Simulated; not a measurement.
## SrAl2Pb2 with W on a Pb site: unfolded bands

The cell holds 20 atoms: 7 Pb, 1 W, 4 Sr and 8 Al. Cell: a = 6.307 Å, b = 9.002 Å, c = 9.002 Å, α = 91.0°, β = 110.5°, γ = 69.5°. It derives from SrAl2Pb2. How the cell was made: dopant; site: Pb; dopant: W.; then relaxed. Nearest the centre at fractional (0.378, 0.122, 0.878): W3 at 0.24 Å, Al17 at 2.29 Å, Al20 at 2.29 Å, Al13 at 2.29 Å, Al16 at 2.29 Å, Pb7 at 2.87 Å, Sr10 at 3.41 Å, Sr12 at 3.41 Å.

```
method                                                                                                  : DFT, PBEsol, plane-wave PAW, default files, scalar-relativistic (and 1 further level or step)
program                                                                                                 : unnamed code
settings of one run                                                                                     : cutoff 420 eV, 6×6×6 k-mesh, Fermi-Dirac occupations, smearing width 0.05 eV, photon energies (21.2, 150, 1486.7, 2150, 5414.7) eV, gaussian fwhm 0.45 eV, lorentzian fwhm at zero 0.2 eV, lorentzian slope 0.05 eV per eV, sample temperature 20 K, light unpolarised, analyser angle 45 deg from the beam (unpolarised) or the polarisation (linear), emission gaussian fwhm 0.3 eV, DOS method Gaussian, spectral half width 0.2 eV, supercell matrix ([1, -1, 0], [2, 1, 2], [0, 1, 2]), primitive lattice ([-2.23, 2.23, 5.595], [2.23, -2.23, 5.595], [2.23, 2.23, -5.595]) Å, paw
cost                                                                                                    : 3 runs, 29 min in all on 2 threads of Arm Neoverse V1, shared host (the runs of this entry)
notes                                                                                                   : At 1486.7 eV the valence spectrum has its highest listed peaks within 13 eV at 1.1 eV (W 5d), 6.0 eV (mixed, Pb 6p leading) and 10.9 eV (mixed, Pb 5d leading), and the deeper Pb 5d line at 17.4 eV is higher still (without the spin–orbit splitting that a measurement shows). Spin–orbit coupling is left out, which matters for the heavy atoms here.
least gap of the main run, on its meshes and path                                                       : under 0.05 eV or none
weight of the stored levels near the edges (6 eV each way at most) held by levels of under half a state : 73 %, in 31.0 levels a point
strongest listed peak within 13 eV of the zero, at 1486.7 eV                                            : 1.1 eV binding, mostly W 5d
strongest listed peak within 13 eV of the zero, at 21.2 eV                                              : 1.1 eV binding, mostly W 5d
W 5d centre of the filled part                                                                          : -2.00 eV (5.9 states an atom)
```

In SrAl2Pb2 with W on a Pb site, 3 % of the unfolded weight of the stored levels near the edges (6 eV each way at most) lies in levels of weight 0.8 or more, which follow one band of the small cell, and 73 % in levels under 0.5 (counting the strongest levels, 40 or so a point); close or degenerate levels can share a band's weight without a visible splitting, and the cell has no clear gap on its mesh. At 21.2 eV the valence spectrum has its highest listed peak within 10.8 eV at 1.1 eV (W 5d).

[Logs are printed without paths, hosts, clocks, repeated set-up lines and the standing remarks that a program may print on its own settings, such as how far it seeks lower states.]

[Hosts, paths, dates, database ids (printed as entryN), source tags and the programs' standing remarks are cut or masked in the printed files.]

[Maps of the electrostatic potential energy from the program leave out the sawtooth potential of an applied field or a dipole correction, so their vacuum need not be flat; work functions include it.]
